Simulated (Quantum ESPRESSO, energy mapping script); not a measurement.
## CrPdO2: exchange couplings from total energies

Aim: the exchange couplings of CrPdO2 from the energies of a few collinear orders, and the ordering temperature that they give.

Calculated with Quantum ESPRESSO 7.5; PBE with U = 2 eV on Cr d, ortho-atomic projectors; plane waves, U on orthogonalised atomic orbitals unless named otherwise, collinear spin, no spin–orbit coupling.

## 1. Set-up

It takes space group R-3m (No. 166, trigonal). The conventional cell has a = 2.944 Å, b = 2.944 Å, c = 18.058 Å, α = 90.00°, β = 90.00°, γ = 120.00°. Nearest to Cr lie 6 O at 1.97 Å. Nearest to Pd lie 2 O at 2.01 Å. Nearest to O lie 3 Cr at 1.97 Å and 1 Pd at 2.01 Å. Farther neighbours and most contacts between anions are not listed.

Structure file:

```cif
data_structure
_symmetry_space_group_name_H-M 'P 1'
_symmetry_Int_Tables_number 1
_cell_length_a 6.2548
_cell_length_b 6.2548
_cell_length_c 6.2548
_cell_angle_alpha 27.224
_cell_angle_beta 27.224
_cell_angle_gamma 27.224
_cell_volume 45.18
loop_
_atom_site_label
_atom_site_type_symbol
_atom_site_fract_x
_atom_site_fract_y
_atom_site_fract_z
_atom_site_occupancy
Cr1 Cr 0.50000 0.50000 0.50000 1
Pd2 Pd 0.00000 0.00000 0.00000 1
O3 O 0.88867 0.88867 0.88867 1
O4 O 0.11133 0.11133 0.11133 1
```

The cell comes from a database of computed structures, and need not be the one that the compound takes in experiment.

The U corrects the self-interaction that lets semilocal functionals spread d and f electrons too far. Its value here is typed, not computed. These runs use Quantum ESPRESSO.

## 2. Order 1: parallel, cell A of 8 atoms

Each cell gets its own parallel run on the same mesh, so that most of the mesh error cancels in the differences.

The potential files are GBRV's for PBE; pw.x takes the functional from them.

Input file pw.in:

```
&control
  calculation = 'scf'
  prefix = 'pw'
  outdir = './tmp/'
  pseudo_dir = './pseudo/'
  verbosity = 'low'
/
&system
  ibrav = 0
  nat = 8
  ntyp = 3
  ecutwfc = 45
  ecutrho = 360
  nbnd = 64
  occupations = 'smearing'
  smearing = 'fd'
  degauss = 0.00367493
  nspin = 2
  starting_magnetization(1) = 0.2143
/
&electrons
  conv_thr = 2.0e-08
  electron_maxstep = 120
  mixing_beta = 0.3
  mixing_mode = 'plain'
/
ATOMIC_SPECIES
  Cr 51.9961 Cr.upf
  Pd 106.4200 Pd.upf
  O 15.9990 O.upf
CELL_PARAMETERS angstrom
  -1.47205629 2.54967629 0.00000000
  -4.41616887 -2.54967629 0.00000000
  1.47205629 0.84989209 6.01939764
ATOMIC_POSITIONS crystal
  Cr 0.50000000 0.00000000 0.50000000
  Cr 0.00000000 0.50000000 0.50000000
  Pd 0.50000000 0.50000000 0.00000000
  Pd 0.00000000 0.00000000 0.00000000
  O 0.50000000 0.38867409 0.66602227
  O 0.00000000 0.88867409 0.66602227
  O 0.50000000 0.61132591 0.33397773
  O 0.00000000 0.11132591 0.33397773
K_POINTS automatic
  10 6 5 0 0 0
HUBBARD {ortho-atomic}
U Cr-3d 2
```

Started as:

```
$ OMP_NUM_THREADS=1 mpirun -n 8 pw.x -nk 8 -in pw.in > pw.out
```

Log:

```text
Program PWSCF v.7.5 starts
[...]
unit-cell volume          =     609.8445 (a.u.)^3
     number of atoms/cell      =            8
[...]
number of electrons       =        84.00
     number of Kohn-Sham states=           64
     kinetic-energy cutoff     =      45.0000  Ry
     charge density cutoff     =     360.0000  Ry
     scf convergence threshold =      2.0E-08
[...]
Exchange-correlation= SLA  PW   PBE  PBE
[...]
Hubbard projectors: ortho-atomic
     Hubbard parameters of DFT+U (Dudarev formulation) in eV:
[...]
atomic species   magnetization
[...]
4 Sym. Ops., with inversion, found
[...]
number of k points=    96  Fermi-Dirac smearing, width (Ry)=  0.0037
[...]
Number of occupied Hubbard levels =    6.8000
     Atomic wfc used for Hubbard projectors are orthogonalized
[...]
iteration #  1     ecut=    45.00 Ry     beta= 0.30
[...]
Number of occupied Hubbard levels =   15.9502
[...]
total energy              =    -846.69818837 Ry
     estimated scf accuracy    <      71.61934996 Ry
     total magnetization       =     3.92 Bohr mag/cell
     absolute magnetization    =     4.26 Bohr mag/cell
     iteration #  2     ecut=    45.00 Ry     beta= 0.30
[...]
total energy              =    -872.32143425 Ry
     estimated scf accuracy    <     144.66575044 Ry
     total magnetization       =     0.58 Bohr mag/cell
     absolute magnetization    =     0.66 Bohr mag/cell
     iteration #  3     ecut=    45.00 Ry     beta= 0.30
[...]
total energy              =    -879.29385878 Ry
     estimated scf accuracy    <      31.62637349 Ry
     total magnetization       =     0.00 Bohr mag/cell
     absolute magnetization    =     0.52 Bohr mag/cell
     iteration #  4     ecut=    45.00 Ry     beta= 0.30
[...]
total energy              =    -873.06183547 Ry
     estimated scf accuracy    <      22.51218632 Ry
     total magnetization       =     0.18 Bohr mag/cell
     absolute magnetization    =     1.13 Bohr mag/cell
     iteration #  5     ecut=    45.00 Ry     beta= 0.30
[...]
total energy              =    -873.87309247 Ry
     estimated scf accuracy    <      72.81634754 Ry
     total magnetization       =     1.62 Bohr mag/cell
     absolute magnetization    =     2.32 Bohr mag/cell
     iteration #  6     ecut=    45.00 Ry     beta= 0.30
[...]
total energy              =    -877.64165224 Ry
     estimated scf accuracy    <       1.53856758 Ry
     total magnetization       =     4.00 Bohr mag/cell
     absolute magnetization    =     4.56 Bohr mag/cell
     iteration #  7     ecut=    45.00 Ry     beta= 0.30
[...]
total energy              =    -877.52789821 Ry
     estimated scf accuracy    <       4.40892648 Ry
     total magnetization       =     3.76 Bohr mag/cell
     absolute magnetization    =     3.98 Bohr mag/cell
     iteration #  8     ecut=    45.00 Ry     beta= 0.30
[...]
total energy              =    -877.29044220 Ry
     estimated scf accuracy    <       1.86278515 Ry
     total magnetization       =     4.00 Bohr mag/cell
     absolute magnetization    =     4.47 Bohr mag/cell
     iteration #  9     ecut=    45.00 Ry     beta= 0.30
[...]
total energy              =    -877.60556322 Ry
     estimated scf accuracy    <       0.78711412 Ry
     total magnetization       =     5.65 Bohr mag/cell
     absolute magnetization    =     5.83 Bohr mag/cell
     iteration # 10     ecut=    45.00 Ry     beta= 0.30
[...]
total energy              =    -877.58013167 Ry
     estimated scf accuracy    <       0.70690243 Ry
     total magnetization       =     5.66 Bohr mag/cell
     absolute magnetization    =     5.83 Bohr mag/cell
[...]
total energy              =    -877.64216118 Ry
[...]
iteration # 22     ecut=    45.00 Ry     beta= 0.30
[...]
total energy              =    -877.64216333 Ry
     estimated scf accuracy    <       0.00000292 Ry
     total magnetization       =     5.85 Bohr mag/cell
     absolute magnetization    =     6.19 Bohr mag/cell
     iteration # 23     ecut=    45.00 Ry     beta= 0.30
[...]
total energy              =    -877.64216384 Ry
     estimated scf accuracy    <       0.00000043 Ry
     total magnetization       =     5.85 Bohr mag/cell
     absolute magnetization    =     6.19 Bohr mag/cell
     iteration # 24     ecut=    45.00 Ry     beta= 0.30
[...]
total energy              =    -877.64216405 Ry
     estimated scf accuracy    <       0.00000032 Ry
     total magnetization       =     5.85 Bohr mag/cell
     absolute magnetization    =     6.19 Bohr mag/cell
     iteration # 25     ecut=    45.00 Ry     beta= 0.30
[...]
total energy              =    -877.64216417 Ry
     estimated scf accuracy    <       0.00000002 Ry
     total magnetization       =     5.85 Bohr mag/cell
     absolute magnetization    =     6.20 Bohr mag/cell
     iteration # 26     ecut=    45.00 Ry     beta= 0.30
[...]
Magnetic moment per site  (integrated on atomic sphere of radius R)
     atom   1 (R=0.276)  charge= 10.8976  magn=  2.4270
     atom   2 (R=0.276)  charge= 10.8975  magn=  2.4270
     atom   3 (R=0.282)  charge= 12.0001  magn= -0.0082
     atom   4 (R=0.282)  charge= 12.0001  magn= -0.0082
     atom   5 (R=0.276)  charge=  5.4922  magn= -0.0166
     atom   6 (R=0.276)  charge=  5.4922  magn= -0.0166
     atom   7 (R=0.276)  charge=  5.4922  magn= -0.0166
     atom   8 (R=0.276)  charge=  5.4922  magn= -0.0166
     End of self-consistent calculation
     =================== HUBBARD OCCUPATIONS ===================
     ------------------------ ATOM    1 ------------------------
     Tr[ns(  1)] (up, down, total) =   3.57961  0.61664  4.19625
     Atomic magnetic moment for atom   1 =   2.96297
     SPIN  1
     eigenvalues:
       0.323  0.323  0.976  0.977  0.980
     eigenvectors (columns):
       0.000 -0.000 -0.000 -0.031 -1.000
       0.695 -0.401 -0.299 -0.517  0.016
       0.401  0.695  0.517 -0.298  0.009
       0.298  0.517 -0.695  0.401 -0.012
       0.517 -0.298  0.401  0.694 -0.022
     occupation matrix ns (before diag.):
       0.980 -0.000 -0.000  0.000  0.000
      -0.000  0.556 -0.000 -0.000 -0.313
      -0.000 -0.000  0.556 -0.313 -0.000
       0.000 -0.000 -0.313  0.744  0.000
[...]
SPIN  2
     eigenvalues:
[...]
eigenvectors (columns):
[...]
occupation matrix ns (before diag.):
[...]
------------------------ ATOM    2 ------------------------
     Tr[ns(  2)] (up, down, total) =   3.57960  0.61663  4.19623
     Atomic magnetic moment for atom   2 =   2.96297
     SPIN  1
     eigenvalues:
[...]
eigenvectors (columns):
[...]
occupation matrix ns (before diag.):
[...]
SPIN  2
     eigenvalues:
[...]
eigenvectors (columns):
[...]
occupation matrix ns (before diag.):
       0.052  0.000  0.000 -0.000 -0.000
       0.000  0.158 -0.000 -0.000  0.071
       0.000 -0.000  0.158  0.071 -0.000
      -0.000 -0.000  0.071  0.125 -0.000
      -0.000  0.071 -0.000 -0.000  0.125
     Number of occupied Hubbard levels =    8.3925
     Number of k-points >= 100: set verbosity='high' to print the bands.
     the Fermi energy is    13.2361 ev
!    total energy              =    -877.64216418 Ry
     estimated scf accuracy    <          5.1E-09 Ry
     smearing contrib. (-TS)   =      -0.00097134 Ry
     internal energy E=F+TS    =    -877.64119284 Ry
     The total energy is F=E-TS. E is the sum of the following terms:
     one-electron contribution =    -319.24726362 Ry
     hartree contribution      =     212.23053320 Ry
     xc contribution           =    -137.15005863 Ry
     ewald contribution        =    -633.62375290 Ry
     Hubbard energy            =       0.14934912 Ry
     total magnetization       =     5.85 Bohr mag/cell
     absolute magnetization    =     6.20 Bohr mag/cell
     convergence has been achieved in  26 iterations
=------------------------------------------------------------------------------=
   JOB DONE.
=------------------------------------------------------------------------------=
```

It took 3.3 min on 8 MPI ranks of Arm Neoverse V2, shared host; peak memory 1.7 GiB; 26 min of CPU time.

Spin moment in the sphere by atom:

| atom | spin moment in the sphere (μB) |
| --- | --- |
| Cr1 | 2.43 |
| Cr2 | 2.43 |
| Pd3 | -0.01 |
| Pd4 | -0.01 |
| O5 | -0.02 |
| O6 | -0.02 |
| O7 | -0.02 |
| O8 | -0.02 |

The run ends ferromagnetic.

## 3. Run 2 (compensated +−; cell A, 8 atoms)

This order reverses 4 of the 6 neighbours at 2.94 Å and 4 of the 6 neighbours at 6.25 Å, counted for an average magnetic atom.

Changes to pw.in since step 2:

```diff
@@ -10,6 +10,6 @@
   nat = 8
-  ntyp = 3
+  ntyp = 4
   ecutwfc = 45
   ecutrho = 360
-  nbnd = 64
+  nbnd = 61
   occupations = 'smearing'
@@ -19,2 +19,3 @@
   starting_magnetization(1) = 0.2143
+  starting_magnetization(2) = -0.2143
 /
@@ -27,3 +28,4 @@
 ATOMIC_SPECIES
-  Cr 51.9961 Cr.upf
+  Cr1 51.9961 Cr.upf
+  Cr2 51.9961 Cr.upf
   Pd 106.4200 Pd.upf
@@ -35,4 +37,4 @@
 ATOMIC_POSITIONS crystal
-  Cr 0.50000000 0.00000000 0.50000000
-  Cr 0.00000000 0.50000000 0.50000000
+  Cr1 0.50000000 0.00000000 0.50000000
+  Cr2 0.00000000 0.50000000 0.50000000
   Pd 0.50000000 0.50000000 0.00000000
@@ -46,2 +48,3 @@
 HUBBARD {ortho-atomic}
-U Cr-3d 2
+U Cr1-3d 2
+U Cr2-3d 2
```

Log:

```text
[banner, memory and clock lines left out]
Program PWSCF v.7.5 starts
[...]
unit-cell volume          =     609.8445 (a.u.)^3
     number of atoms/cell      =            8
[...]
number of electrons       =        84.00
     number of Kohn-Sham states=           61
     kinetic-energy cutoff     =      45.0000  Ry
     charge density cutoff     =     360.0000  Ry
     scf convergence threshold =      2.0E-08
[...]
Exchange-correlation= SLA  PW   PBE  PBE
[...]
Hubbard projectors: ortho-atomic
     Hubbard parameters of DFT+U (Dudarev formulation) in eV:
[...]
atomic species   magnetization
[...]
4 Sym. Ops., with inversion, found
[...]
number of k points=    96  Fermi-Dirac smearing, width (Ry)=  0.0037
[...]
Number of occupied Hubbard levels =    6.8000
     Atomic wfc used for Hubbard projectors are orthogonalized
[...]
iteration #  1     ecut=    45.00 Ry     beta= 0.30
[...]
Number of occupied Hubbard levels =   15.9860
[...]
total energy              =    -846.52387696 Ry
     estimated scf accuracy    <      71.97633255 Ry
     total magnetization       =     0.00 Bohr mag/cell
     absolute magnetization    =     4.14 Bohr mag/cell
     iteration #  2     ecut=    45.00 Ry     beta= 0.30
[...]
total energy              =    -872.33637665 Ry
     estimated scf accuracy    <     145.26775159 Ry
     total magnetization       =     0.00 Bohr mag/cell
     absolute magnetization    =     0.41 Bohr mag/cell
     iteration #  3     ecut=    45.00 Ry     beta= 0.30
[...]
total energy              =    -879.33839456 Ry
     estimated scf accuracy    <      31.78896022 Ry
     total magnetization       =    -0.00 Bohr mag/cell
     absolute magnetization    =     0.40 Bohr mag/cell
[...]
total energy              =    -877.64479221 Ry
[...]
iteration # 27     ecut=    45.00 Ry     beta= 0.30
[...]
total energy              =    -877.64479227 Ry
     estimated scf accuracy    <       0.00000002 Ry
     total magnetization       =     0.00 Bohr mag/cell
     absolute magnetization    =     6.15 Bohr mag/cell
     iteration # 28     ecut=    45.00 Ry     beta= 0.30
[...]
Magnetic moment per site  (integrated on atomic sphere of radius R)
     atom   1 (R=0.276)  charge= 10.8921  magn=  2.3867
     atom   2 (R=0.276)  charge= 10.8921  magn= -2.3867
     atom   3 (R=0.282)  charge= 12.0006  magn= -0.0111
[...]
atom   7 (R=0.276)  charge=  5.4922  magn=  0.0036
     atom   8 (R=0.276)  charge=  5.4922  magn= -0.0036
     End of self-consistent calculation
     =================== HUBBARD OCCUPATIONS ===================
     ------------------------ ATOM    1 ------------------------
     Tr[ns(  1)] (up, down, total) =   3.55729  0.63799  4.19528
     Atomic magnetic moment for atom   1 =   2.91930
     SPIN  1
     eigenvalues:
       0.311  0.323  0.972  0.974  0.977
     eigenvectors (columns):
      -0.000 -0.011  0.000 -0.990  0.143
      -0.396  0.692 -0.306 -0.082 -0.515
[...]
occupation matrix ns (before diag.):
[...]
SPIN  2
     eigenvalues:
[...]
eigenvectors (columns):
[...]
occupation matrix ns (before diag.):
[...]
------------------------ ATOM    2 ------------------------
     Tr[ns(  2)] (up, down, total) =   0.63801  3.55728  4.19529
     Atomic magnetic moment for atom   2 =  -2.91926
     SPIN  1
     eigenvalues:
[...]
eigenvectors (columns):
[...]
occupation matrix ns (before diag.):
[...]
SPIN  2
     eigenvalues:
[...]
eigenvectors (columns):
[...]
occupation matrix ns (before diag.):
[...]
0.002  0.002 -0.318  0.729  0.007
       0.004 -0.316  0.002  0.007  0.737
     Number of occupied Hubbard levels =    8.3906
     Number of k-points >= 100: set verbosity='high' to print the bands.
     the Fermi energy is    13.2551 ev
!    total energy              =    -877.64479229 Ry
     estimated scf accuracy    <          8.6E-09 Ry
     smearing contrib. (-TS)   =      -0.00097996 Ry
     internal energy E=F+TS    =    -877.64381232 Ry
     The total energy is F=E-TS. E is the sum of the following terms:
     one-electron contribution =    -319.16377662 Ry
     hartree contribution      =     212.12088267 Ry
     xc contribution           =    -137.12922680 Ry
     ewald contribution        =    -633.62375290 Ry
     Hubbard energy            =       0.15206133 Ry
     total magnetization       =     0.00 Bohr mag/cell
     absolute magnetization    =     6.15 Bohr mag/cell
     convergence has been achieved in  28 iterations
```

Elapsed: 3.4 min, on 8 MPI ranks; peak memory 1.7 GiB; 27 min of CPU time.

Spin moment in the sphere by atom:

```csv
atom,spin moment in the sphere (μB)
Cr1,2.39
Cr2,-2.39
Pd3,-0.01
Pd4,0.01
O5,0.00
O6,0.00
O7,0.00
O8,0.00
```

The run ends antiferromagnetic, 17.85 meV a magnetic atom below the parallel order of its cell (energies taken at zero occupation width, not the printed F).

## 4. Parallel start in cell B (8 atoms)

A new cell needs its own zero of energy.

This run holds the same structure in another cell (α 105.8 → 97.8°, β 90.0 → 103.6°).

Input file pw.in:

```
&control
  calculation = 'scf'
  prefix = 'pw'
  outdir = './tmp/'
  pseudo_dir = './pseudo/'
  verbosity = 'low'
/
&system
  ibrav = 0
  nat = 8
  ntyp = 3
  ecutwfc = 45
  ecutrho = 360
  nbnd = 64
  occupations = 'smearing'
  smearing = 'fd'
  degauss = 0.00367493
  nspin = 2
  starting_magnetization(1) = 0.2143
/
&electrons
  conv_thr = 2.0e-08
  electron_maxstep = 120
  mixing_beta = 0.3
  mixing_mode = 'plain'
/
ATOMIC_SPECIES
  Cr 51.9961 Cr.upf
  Pd 106.4200 Pd.upf
  O 15.9990 O.upf
CELL_PARAMETERS angstrom
  -2.94411258 0.00000000 0.00000000
  0.00000000 5.09935257 0.00000000
  1.47205629 -0.84989209 -6.01939764
ATOMIC_POSITIONS crystal
  Cr 0.25000000 0.75000000 0.50000000
  Cr 0.75000000 0.25000000 0.50000000
  Pd 0.00000000 0.00000000 0.00000000
  Pd 0.50000000 0.50000000 0.00000000
  O 0.66698886 0.55566295 0.33397773
  O 0.16698886 0.05566296 0.33397773
  O 0.83301114 0.94433705 0.66602227
  O 0.33301114 0.44433704 0.66602227
K_POINTS automatic
  10 6 10 0 0 0
HUBBARD {ortho-atomic}
U Cr-3d 2
```

Log:

```text
[banner, memory and clock lines left out]
Program PWSCF v.7.5 starts
[...]
unit-cell volume          =     609.8445 (a.u.)^3
     number of atoms/cell      =            8
[...]
number of electrons       =        84.00
     number of Kohn-Sham states=           64
     kinetic-energy cutoff     =      45.0000  Ry
     charge density cutoff     =     360.0000  Ry
[...]
The total energy is F=E-TS. E is the sum of the following terms:
     one-electron contribution =    -319.24738607 Ry
     hartree contribution      =     212.23066766 Ry
     xc contribution           =    -137.15007837 Ry
     ewald contribution        =    -633.62375331 Ry
     Hubbard energy            =       0.14935557 Ry
     total magnetization       =     5.85 Bohr mag/cell
     absolute magnetization    =     6.20 Bohr mag/cell
     convergence has been achieved in  27 iterations
[key lines of the parts left out:]
!    total energy              =    -877.64216541 Ry
the Fermi energy is    13.2352 ev
```

The job ended after 5.8 min (8 MPI ranks; peak memory 2.2 GiB).

The run ends ferromagnetic. For each magnetic atom its energy differs from the parallel run of the first cell by -0.01 meV, an error that one common reference would have brought in.

## 5. Compensated +− start in cell B (8 atoms)

This order reverses 4 of the 6 neighbours at 2.94 Å and 2 of the 6 neighbours at 6.25 Å, counted for an average magnetic atom.

Changes to pw.in since step 4:

```diff
@@ -10,6 +10,6 @@
   nat = 8
-  ntyp = 3
+  ntyp = 4
   ecutwfc = 45
   ecutrho = 360
-  nbnd = 64
+  nbnd = 61
   occupations = 'smearing'
@@ -19,2 +19,3 @@
   starting_magnetization(1) = 0.2143
+  starting_magnetization(2) = -0.2143
 /
@@ -27,3 +28,4 @@
 ATOMIC_SPECIES
-  Cr 51.9961 Cr.upf
+  Cr1 51.9961 Cr.upf
+  Cr2 51.9961 Cr.upf
   Pd 106.4200 Pd.upf
@@ -35,4 +37,4 @@
 ATOMIC_POSITIONS crystal
-  Cr 0.25000000 0.75000000 0.50000000
-  Cr 0.75000000 0.25000000 0.50000000
+  Cr1 0.25000000 0.75000000 0.50000000
+  Cr2 0.75000000 0.25000000 0.50000000
   Pd 0.00000000 0.00000000 0.00000000
@@ -46,2 +48,3 @@
 HUBBARD {ortho-atomic}
-U Cr-3d 2
+U Cr1-3d 2
+U Cr2-3d 2
```

Log:

```text
[banner, memory and clock lines left out]
Program PWSCF v.7.5 starts
[...]
unit-cell volume          =     609.8445 (a.u.)^3
     number of atoms/cell      =            8
[...]
number of electrons       =        84.00
     number of Kohn-Sham states=           61
     kinetic-energy cutoff     =      45.0000  Ry
     charge density cutoff     =     360.0000  Ry
[...]
The total energy is F=E-TS. E is the sum of the following terms:
     one-electron contribution =    -319.16107970 Ry
     hartree contribution      =     212.11525032 Ry
     xc contribution           =    -137.12711422 Ry
     ewald contribution        =    -633.62375331 Ry
     Hubbard energy            =       0.15244771 Ry
     total magnetization       =    -0.00 Bohr mag/cell
     absolute magnetization    =     6.10 Bohr mag/cell
     convergence has been achieved in  30 iterations
[key lines of the parts left out:]
!    total energy              =    -877.64522757 Ry
the Fermi energy is    13.2601 ev
```

It took 6.2 min on 8 MPI ranks; peak memory 2.2 GiB; 50 min of CPU time.

The run ends antiferromagnetic, 20.81 meV a magnetic atom below the parallel order of its cell (energies taken at zero occupation width, not the printed F).

[end of part 1 of 2]

[Logs and program files are shortened in this print: banners, set-up blocks, solver, clock and traceback lines can be left out without a mark of their own.]

[Logs are printed without paths, hosts, clocks, repeated set-up lines and the standing remarks that a program may print on its own settings, such as how far it seeks lower states.]

[Hosts, paths, dates, database ids (printed as entryN), source tags and the programs' standing remarks are cut or masked in the printed files.]

[Where a cell is said to come from a database of computed structures, the database is the Materials Project.]
